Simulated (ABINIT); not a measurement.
**A GW run on H6PbCBr3N (Pm) in ABINIT, with inputs changed**

Aim: change inputs of a GW run on H6PbCBr3N (Pm) and see what moves.

Method: LDA and many-body steps on it, plane waves, in ABINIT 10.8.3.

### 1. Set-up

The structure is monoclinic, space group Pm (No. 6). Conventional cell: a = 6.039 Å, b = 6.060 Å, c = 6.128 Å, α = 90.00°, β = 90.07°, γ = 90.00°. Nearest to H lie 1 N at 1.04 Å. Nearest to H lie 1 C at 1.09 Å. Nearest to H lie 1 C at 1.10 Å. Pb has 6 Br at 2.98 to 3.11 Å nearest. Nearest to C lie 3 H at 1.09 to 1.10 Å and 1 N at 1.49 Å. Farther neighbours and most contacts between anions are not listed.

The cell and positions are those that the Materials Project relaxed with its own functionals (PBE, PBE+U or r2SCAN), kept fixed. Spin-orbit coupling is left out unless a step names it.

### 2. Screening, 2×2×2 mesh, 238 bands, screening to 108.8 eV

This step: ABINIT 10.8.3; RPA screening on LDA, plane waves, norm-conserving pseudopotentials.

The RPA dielectric matrix is built and inverted for each q.

File run.abi:

```
acell 3*1.0 Angstrom
rprim 
  6.038531000000 -0.000000000000 -0.000000000000
  -0.000000000000 6.059680000000 0.000000000000
  -0.007679000000 0.000000000000 6.128174000000
ntypat 5
znucl 1 82 6 35 7
natom 12
typat 1 1 1 1 1 1 2 3 4 4 4 5
xred 
  0.218258000000 0.862101000000 0.968190000000
  0.177786000000 -0.000000000000 0.198636000000
  0.825095000000 0.851944000000 0.061619000000
  0.869341000000 -0.000000000000 0.811715000000
  0.825095000000 0.148056000000 0.061619000000
  0.218258000000 0.137899000000 0.968190000000
  0.475266000000 0.500000000000 0.477994000000
  0.897311000000 -0.000000000000 0.988520000000
  0.430028000000 0.500000000000 0.972748000000
  0.434852000000 -0.000000000000 0.512708000000
  0.966538000000 0.500000000000 0.440736000000
  0.140606000000 -0.000000000000 0.032465000000
pp_dirpath "pseudos"
pseudos "H.upf, Pb.upf, C.upf, Br.upf, N.upf"
ecut 37
ngkpt 2 2 2
nshiftk 1
shiftk 0 0 0
kptopt 1
chksymbreak 0
istwfk *1
occopt 1
irdwfk 1
optdriver 3
nband 238
ecuteps 4
inclvkb 2
awtr 1
symchi 1
indata_prefix "in"
outdata_prefix "out"
tmpdata_prefix "tmp"
```

Command:

```sh
$ OMP_NUM_THREADS=1 mpirun -n 16 abinit run.abi > log
```

The program printed:

```text
.Version 10.8.3 of ABINIT. v10.8.2 released Aug 2026.

 Symmetries : space group Pm (#  6); Bravais mP (primitive monocl.)
[... echo of the input left out ...]
== DATASET  1 ==================================================================
-   mpi_nproc: 16, omp_nthreads: 1 (-1 if OMP is not activated)

--- !DatasetInfo
iteration_state: {dtset: 1, }
dimensions: {natom: 12, nkpt: 8, mband: 238, nsppol: 1, nspinor: 1, nspden: 1, mpw: 16306, }
cutoff_energies: {ecut:  37.0, pawecutdg:  -1.0, }
electrons: {nelect:   5.00000000E+01, charge:   0.00000000E+00, occopt:   1.00000000E+00, tsmear:   1.00000000E-02, }

 SCREENING: Calculation of the susceptibility and dielectric matrices

 Based on a program developped by R.W. Godby, V. Olevano, G. Onida, and L. Reining.
 Incorporated in ABINIT by V. Olevano, G.-M. Rignanese, and M. Torrent.
.Using double precision arithmetic ; gwpc =  8

[... cell and pseudopotentials left out ...]
--------------------------------------------------------------------------------

 ==== K-mesh for the wavefunctions ====
 Number of points in the irreducible wedge :     8
[... list of points left out ...]
 Together with  2 symmetry operations and time-reversal symmetry
 yields     8 points in the full Brillouin Zone.

 ==== Q-mesh for the screening function ====
 Number of points in the irreducible wedge :     8
[... list of points left out ...]
 Together with  2 symmetry operations and time-reversal symmetry
 yields     8 points in the full Brillouin Zone.

 setmesh: FFT mesh size selected  =    45x   45x   45
          total number of points  =        91125

 vcoul_init : cutoff-mode = AUXILIARY_FUNCTION
 q-points for optical limit:   1
     1)      0.000010    0.000020    0.000030

- screening: taking advantage of time-reversal symmetry
- Maximum band index for partially occupied states nbvw = 25
- Remaining bands to be divided among processors   nbcw = 213
- Number of bands treated by each node ~13

 Number of electrons calculated from density =   50.0000; Expected =   50.0000
 average of density, n =  0.033042
 r_s =    1.9332
 omega_plasma =   17.5342 [eV]

 calculating chi0 at frequencies [eV] :
  1    0.000000E+00    0.000000E+00
  2    0.000000E+00    1.753421E+01

--------------------------------------------------------------------------------
  q-point number  1        q = ( 0.000000, 0.000000, 0.000000) [r.l.u.]
--------------------------------------------------------------------------------
[... chi0 elements left out ...]
 For q-point:  0.000010 0.000020 0.000030
  dielectric constant =   6.7539
  dielectric constant without local fields =   7.7898

  Average fulfillment of the sum rule on Im[epsilon] for q-point    1 :     82.27  [%]
[... wings left out ...]
  q-point number  2        q = ( 0.500000, 0.000000, 0.000000) [r.l.u.]
--------------------------------------------------------------------------------
[... chi0 elements left out ...]
  Average fulfillment of the sum rule on Im[epsilon] for q-point    2 :     89.18  [%]

 [... 6 further q-points ...]
```

It took 4.1 min on 16 MPI ranks of Arm Neoverse N1, shared host; peak memory 13 GiB.

This step gave:

| Quantity | Value |
| --- | --- |
| ε∞ with local fields, on this mesh, along the program's q direction | 6.754 |
| the same without local fields | 7.790 |
| plasma frequency | 17.53 eV |
| plane waves in the screening matrix | 595 |

Local fields lower ε∞ by 13 %. On a Γ-centred mesh this coarse the value itself is usually too large, while a short band sum pulls it down.

### 3. Base

The self-energy is evaluated for the states that the input lists, and the levels follow from it, in one-shot runs by the linearised quasiparticle equation.

This step: G0W0 on LDA, plane waves, norm-conserving pseudopotentials.

run.abi, as its differences from that of step 2:

```diff
@@ -33,8 +33,17 @@
 irdwfk 1
-optdriver 3
+optdriver 4
 nband 238
+gwcalctyp 0
+ecutsigx 37
+symsigma 1
+nkptgw 2
+kptgw 
+  0.5000000000 0.5000000000 0.5000000000
+  0.0000000000 0.0000000000 0.0000000000
+bdgw 
+  24 27
+  24 27
 ecuteps 4
-inclvkb 2
-awtr 1
-symchi 1
+irdscr 1
+ppmodel 1
 indata_prefix "in"
```

The program printed:

```text
.Version 10.8.3 of ABINIT. v10.8.2 released Aug 2026.

 Symmetries : space group Pm (#  6); Bravais mP (primitive monocl.)
[... echo of the input left out ...]
== DATASET  1 ==================================================================
-   mpi_nproc: 16, omp_nthreads: 1 (-1 if OMP is not activated)

--- !DatasetInfo
iteration_state: {dtset: 1, }
dimensions: {natom: 12, nkpt: 8, mband: 238, nsppol: 1, nspinor: 1, nspden: 1, mpw: 16306, }
cutoff_energies: {ecut:  37.0, pawecutdg:  -1.0, }
electrons: {nelect:   5.00000000E+01, charge:   0.00000000E+00, occopt:   1.00000000E+00, tsmear:   1.00000000E-02, }

 SIGMA: Calculation of the GW corrections

 Based on a program developped by R.W. Godby, V. Olevano, G. Onida, and L. Reining.
 Incorporated in ABINIT by V. Olevano, G.-M. Rignanese, and M. Torrent.
.Using double precision arithmetic ; gwpc =  8

[... cell and pseudopotentials left out ...]
--------------------------------------------------------------------------------

 ==== K-mesh for the wavefunctions ====
 Number of points in the irreducible wedge :     8
[... list of points left out ...]
 Together with  2 symmetry operations and time-reversal symmetry
 yields     8 points in the full Brillouin Zone.

 ==== Q-mesh for screening function ====
 Number of points in the irreducible wedge :     8
[... list of points left out ...]
 Together with  2 symmetry operations and time-reversal symmetry
 yields     8 points in the full Brillouin Zone.

 vcoul_init : cutoff-mode = AUXILIARY_FUNCTION
 q-points for optical limit:   1
     1)      0.000010    0.000020    0.000030
 setmesh: FFT mesh size selected  =    64x   64x   64
          total number of points  =       262144

 Number of electrons calculated from density =   50.0000; Expected =   50.0000
 average of density, n =  0.033042
 r_s =    1.9332
 omega_plasma =   17.5342 [eV]

 === KS Band Gaps ===
  >>>> For spin  1
   Minimum direct gap =   1.9435 [eV], located at k-point      :   0.5000  0.5000  0.5000
   Fundamental gap    =   1.9435 [eV], Top of valence bands at :   0.5000  0.5000  0.5000
                                       Bottom of conduction at :   0.5000  0.5000  0.5000
 SIGMA fundamental parameters:
 PLASMON POLE MODEL  1
 number of plane-waves for SigmaX                16279
 number of plane-waves for SigmaC and W            595
 number of plane-waves for wavefunctions         16279
 number of bands                                   238
 number of independent spin polarizations            1
 number of spinorial components                      1
 number of k-points in IBZ                           8
 number of q-points in IBZ                           8
 number of symmetry operations                       2
 number of k-points in BZ                            8
 number of q-points in BZ                            8
 number of frequencies for dSigma/dE                 9
 frequency step for dSigma/dE [eV]                0.25
 number of omega for Sigma on real axis              0
 max omega for Sigma on real axis  [eV]           0.00
 zcut for avoiding poles [eV]                     0.10

 EPSILON^-1 parameters (SCR file):
 dimension of the eps^-1 matrix on file            595
 dimension of the eps^-1 matrix used               595
 number of plane-waves for wavefunctions         16279
 number of bands                                   238
 number of q-points in IBZ                           8
 number of frequencies                               2
 number of real frequencies                          1
 number of imag frequencies                          1

 matrix elements of self-energy operator (all in [eV])

 Perturbative Calculation

--- !SelfEnergy_ee
iteration_state: {dtset: 1, }
kpoint     : [   0.500,    0.500,    0.500, ]
spin       : 1
KS_gap     :    1.944
QP_gap     :    3.086
Delta_QP_KS:    1.143
data: !SigmaeeData |
     Band     E0 <VxcDFT>   SigX SigC(E0)      Z dSigC/dE  Sig(E)    E-E0       E
       24  -1.018 -12.567 -16.208   2.629   0.772  -0.296 -13.348  -0.781  -1.800
       25  -0.258 -13.476 -15.819   1.666   0.785  -0.273 -14.008  -0.532  -0.790
       26   1.686  -9.988  -6.493  -2.737   0.806  -0.241  -9.377   0.611   2.297
       27   1.699  -9.960  -6.437  -2.748   0.806  -0.240  -9.335   0.624   2.324

--- !SelfEnergy_ee
iteration_state: {dtset: 1, }
kpoint     : [   0.000,    0.000,    0.000, ]
spin       : 1
KS_gap     :    4.839
QP_gap     :    6.449
Delta_QP_KS:    1.611
data: !SigmaeeData |
     Band     E0 <VxcDFT>   SigX SigC(E0)      Z dSigC/dE  Sig(E)    E-E0       E
       24  -1.244 -12.297 -15.985   2.664   0.770  -0.299 -13.085  -0.789  -2.032
       25  -1.226 -12.300 -15.971   2.662   0.769  -0.300 -13.075  -0.776  -2.001
       26   3.613  -7.624  -3.451  -3.167   0.830  -0.204  -6.789   0.835   4.448
       27   4.836 -10.573  -6.538  -3.132   0.793  -0.262  -9.857   0.715   5.552

== END DATASET(S) ==============================================================
================================================================================

 -outvars: echo values of variables after computation  --------
           etotal      0.0000000000E+00
            nband         238
             nkpt           8
          spgroup           6
 [... the other variables as echoed above ...]

 Calculation completed.
```

Run time: 44 s. Hardware: 16 MPI ranks; peak memory 7.7 GiB.

Numbers from this step:

| Property | Result |
| --- | --- |
| G0W0 gap on the points computed | 3.087 eV |
| starting gap on the mesh | 1.944 eV |
| k of the valence top | 0.5, 0.5, 0.5 |
| k of the conduction bottom | 0.5, 0.5, 0.5 |
| Z at the valence top | 0.785 |
| Z at the conduction bottom | 0.806 |
| least direct G0W0 gap on the computed points | 3.087 eV |

The gap on the mesh goes from 1.94 eV to 3.09 eV, a correction of +1.14 eV.

### 4. Fewer bands in the self-energy

run.abi, as its differences from that of step 3:

```diff
@@ -34,3 +34,3 @@
 optdriver 4
-nband 238
+nband 45
 gwcalctyp 0
```

The program printed:

```text
.Version 10.8.3 of ABINIT. v10.8.2 released Aug 2026.

 Symmetries : space group Pm (#  6); Bravais mP (primitive monocl.)
[... echo of the input left out ...]
== DATASET  1 ==================================================================
-   mpi_nproc: 16, omp_nthreads: 1 (-1 if OMP is not activated)

--- !DatasetInfo
iteration_state: {dtset: 1, }
dimensions: {natom: 12, nkpt: 8, mband: 45, nsppol: 1, nspinor: 1, nspden: 1, mpw: 16306, }
cutoff_energies: {ecut:  37.0, pawecutdg:  -1.0, }
electrons: {nelect:   5.00000000E+01, charge:   0.00000000E+00, occopt:   1.00000000E+00, tsmear:   1.00000000E-02, }

 SIGMA: Calculation of the GW corrections

 Based on a program developped by R.W. Godby, V. Olevano, G. Onida, and L. Reining.
 Incorporated in ABINIT by V. Olevano, G.-M. Rignanese, and M. Torrent.
.Using double precision arithmetic ; gwpc =  8

[... cell and pseudopotentials left out ...]
--------------------------------------------------------------------------------

 ==== K-mesh for the wavefunctions ====
 Number of points in the irreducible wedge :     8
[... list of points left out ...]
 Together with  2 symmetry operations and time-reversal symmetry
 yields     8 points in the full Brillouin Zone.

 ==== Q-mesh for screening function ====
 Number of points in the irreducible wedge :     8
[... list of points left out ...]
 Together with  2 symmetry operations and time-reversal symmetry
 yields     8 points in the full Brillouin Zone.

 vcoul_init : cutoff-mode = AUXILIARY_FUNCTION
 q-points for optical limit:   1
     1)      0.000010    0.000020    0.000030
 setmesh: FFT mesh size selected  =    64x   64x   64
          total number of points  =       262144

 Number of electrons calculated from density =   50.0000; Expected =   50.0000
[...]
number of omega for Sigma on real axis              0
 max omega for Sigma on real axis  [eV]           0.00
 zcut for avoiding poles [eV]                     0.10

 EPSILON^-1 parameters (SCR file):
 dimension of the eps^-1 matrix on file            595
 dimension of the eps^-1 matrix used               595
 number of plane-waves for wavefunctions         16279
 number of bands                                   238
 number of q-points in IBZ                           8
 number of frequencies                               2
 number of real frequencies                          1
 number of imag frequencies                          1

 matrix elements of self-energy operator (all in [eV])

 Perturbative Calculation

--- !SelfEnergy_ee
iteration_state: {dtset: 1, }
kpoint     : [   0.500,    0.500,    0.500, ]
spin       : 1
KS_gap     :    1.944
QP_gap     :    2.897
Delta_QP_KS:    0.953
data: !SigmaeeData |
     Band     E0 <VxcDFT>   SigX SigC(E0)      Z dSigC/dE  Sig(E)    E-E0       E
       24  -1.018 -12.567 -16.208   3.950   0.789  -0.267 -12.322   0.244  -0.774
       25  -0.258 -13.476 -15.819   3.044   0.804  -0.243 -12.912   0.564   0.306
       26   1.686  -9.988  -6.493  -1.653   0.824  -0.214  -8.471   1.517   3.203
[...]
--- !SelfEnergy_ee
iteration_state: {dtset: 1, }
kpoint     : [   0.000,    0.000,    0.000, ]
spin       : 1
KS_gap     :    4.839
QP_gap     :    6.121
Delta_QP_KS:    1.283
data: !SigmaeeData |
     Band     E0 <VxcDFT>   SigX SigC(E0)      Z dSigC/dE  Sig(E)    E-E0       E
[...]
26   3.613  -7.624  -3.451  -2.411   0.844  -0.184  -6.137   1.487   5.100
       27   4.836 -10.573  -6.538  -1.840   0.814  -0.228  -8.785   1.787   6.624

== END DATASET(S) ==============================================================
================================================================================

 -outvars: echo values of variables after computation  --------
           etotal      0.0000000000E+00
            nband          45
             nkpt           8
          spgroup           6
 [... the other variables as echoed above ...]

 Calculation completed.
```

Run time: 16 s. Hardware: 16 MPI ranks; peak memory 5.4 GiB.

Numbers from this step:

```yaml
g0w0_gap_on_the_points_computed: 2.897 eV
starting_gap_on_the_mesh: 1.944 eV
k_of_the_valence_top: 0.5, 0.5, 0.5
k_of_the_conduction_bottom: 0.5, 0.5, 0.5
z_at_the_valence_top: 0.804
z_at_the_conduction_bottom: 0.824
least_direct_g0w0_gap_on_the_computed_points: 2.897 eV
```

### 5. No symmetry in the self-energy

run.abi, as its differences from that of step 4:

```diff
@@ -34,6 +34,6 @@
 optdriver 4
-nband 45
+nband 238
 gwcalctyp 0
 ecutsigx 37
-symsigma 1
+symsigma 0
 nkptgw 2
```

The program printed:

```text
.Version 10.8.3 of ABINIT. v10.8.2 released Aug 2026.

 Symmetries : space group Pm (#  6); Bravais mP (primitive monocl.)
[... echo of the input left out ...]
== DATASET  1 ==================================================================
-   mpi_nproc: 16, omp_nthreads: 1 (-1 if OMP is not activated)

--- !DatasetInfo
iteration_state: {dtset: 1, }
dimensions: {natom: 12, nkpt: 8, mband: 238, nsppol: 1, nspinor: 1, nspden: 1, mpw: 16306, }
cutoff_energies: {ecut:  37.0, pawecutdg:  -1.0, }
[...]
Band     E0 <VxcDFT>   SigX SigC(E0)      Z dSigC/dE  Sig(E)    E-E0       E
[...]
26   3.613  -7.624  -3.451  -3.167   0.830  -0.204  -6.789   0.835   4.448
       27   4.836 -10.573  -6.538  -3.132   0.793  -0.262  -9.857   0.715   5.552

== END DATASET(S) ==============================================================
================================================================================

 -outvars: echo values of variables after computation  --------
           etotal      0.0000000000E+00
            nband         238
             nkpt           8
          spgroup           6
 [... the other variables as echoed above ...]

 Calculation completed.
```

The job ended after 45 s (16 MPI ranks; peak memory 7.7 GiB).

Numbers from this step:

```
G0W0 gap on the points computed              : 3.087 eV
starting gap on the mesh                     : 1.944 eV
k of the valence top                         : 0.5, 0.5, 0.5
k of the conduction bottom                   : 0.5, 0.5, 0.5
least direct G0W0 gap on the computed points : 3.087 eV
```

Against G0W0 in ABINIT (2×2×2 mesh, 238 bands, screening to 108.8 eV, Godby-Needs plasmon pole), the gap moves by +0.000 eV.

(Continued in part 2 of 2.)

[Paths, hosts, dates, memory and timing lines, banners, echoed tables and standing remarks are left out of the program output.]

[Logs are printed without paths, hosts, clocks, repeated set-up lines and the standing remarks that a program may print on its own settings, such as how far it seeks lower states.]

[Runs of the session that timed out or met a known fault of the program may be left out.]

[Hosts, paths, dates, database ids (printed as entryN), source tags and the programs' standing remarks are cut or masked in the printed files.]

[G0W0 gaps are taken among the corrected bands and points alone; a level outside them can change the order at an edge.]

[Where the unnamed code stands beside ABINIT at settings called matched, ABINIT's density can come from a denser mesh and the files from another edition; pairs whose starting gaps differed by over 0.03 eV were left out, so agreement reads better than it is.]
